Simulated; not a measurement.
# AlP (F-43m): in-plane stress against strain, fitted and tested on a withheld row

The database entry behind the starting cell differs from later determinations by our own check (0.1 to 0.3 % short, probably kX units), so it need not match the best structure at ambient conditions.

System: AlP (F-43m), 1 Al and 1 P in the cell. From the study “AlP (F-43m): modes against biaxial strain in the (001) plane”.

Method: DFT PBE, scalar-relativistic, plane waves, PAW; PAW set soft_1. Settings shared by all rows: cutoff 420 eV. Only the zone centre was solved, so an instability at another wavevector cannot show here.

Stress is positive in compression; energies are extrapolated to zero smearing, and E0 is that at rest; the axis is the normal of the plane; the edges not held and the atoms are relaxed in each cell.

Results; the value marked ? is withheld:

```tsv
strain (%)	in-plane stress (GPa)
-4	5.74
-3	4.18
-2	2.70
-1	?
0	0.01
1	-1.23
2	-2.39
3	-3.48
4	-4.51
```

**Question.** Fit the rows given and predict the in-plane stress at strain = -1 %.

**Law.** Hooke's law makes the stress proportional to the strain at first, and higher-order elasticity bends the line, so a cubic is fitted; stress is positive in compression. In symbols, σ = c0 + c1 x + c2 x² + c3 x³, x in %, with in-plane stress in GPa.

**Fit.** Least squares on 8 rows gives c0 = 0.0052242, c1 = -1.2704, c2 = 0.038123 and c3 = -6.8227e-4.

```tsv
strain (%)	computed	fit	computed − fit
-4	5.74	5.740	0.000
-3	4.18	4.178	0.002
-2	2.70	2.704	-0.004
0	0.01	0.005	0.005
1	-1.23	-1.228	-0.002
2	-2.39	-2.389	-0.001
3	-3.48	-3.481	0.001
4	-4.51	-4.510	0.000
```

The slope at zero strain gives a biaxial modulus of −100 c1 = 127 GPa in the (001) plane.

**Prediction.** At strain = -1 % the law predicts 1.314 GPa. The computed value is 1.32 GPa, within one unit of its last digit of the prediction. The row lies between fitted rows, so this is an interpolation. The miss is of the size of the rounding of the printed values.

Wall times in the study that this comes from, which may hold more runs than are used here (PBE, AlP, 2 atoms, cutoff 420 eV), all on 4 threads of Arm Neoverse V1, shared host:

| run | k-mesh | runs | wall time |
| --- | --- | --- | --- |
| cell relaxation | 8×8×8 | 1 | 1.8 s |
| cell relaxation | 12×12×12 | 9 | 1.9 to 7.4 s each |
| DFPT phonons | 12×12×12 | 9 | 17 to 62 s each |

[Logs are printed without paths, hosts, clocks, repeated set-up lines and the standing remarks that a program may print on its own settings, such as how far it seeks lower states.]

[Hosts, paths, dates, database ids (printed as entryN), source tags and the programs' standing remarks are cut or masked in the printed files.]
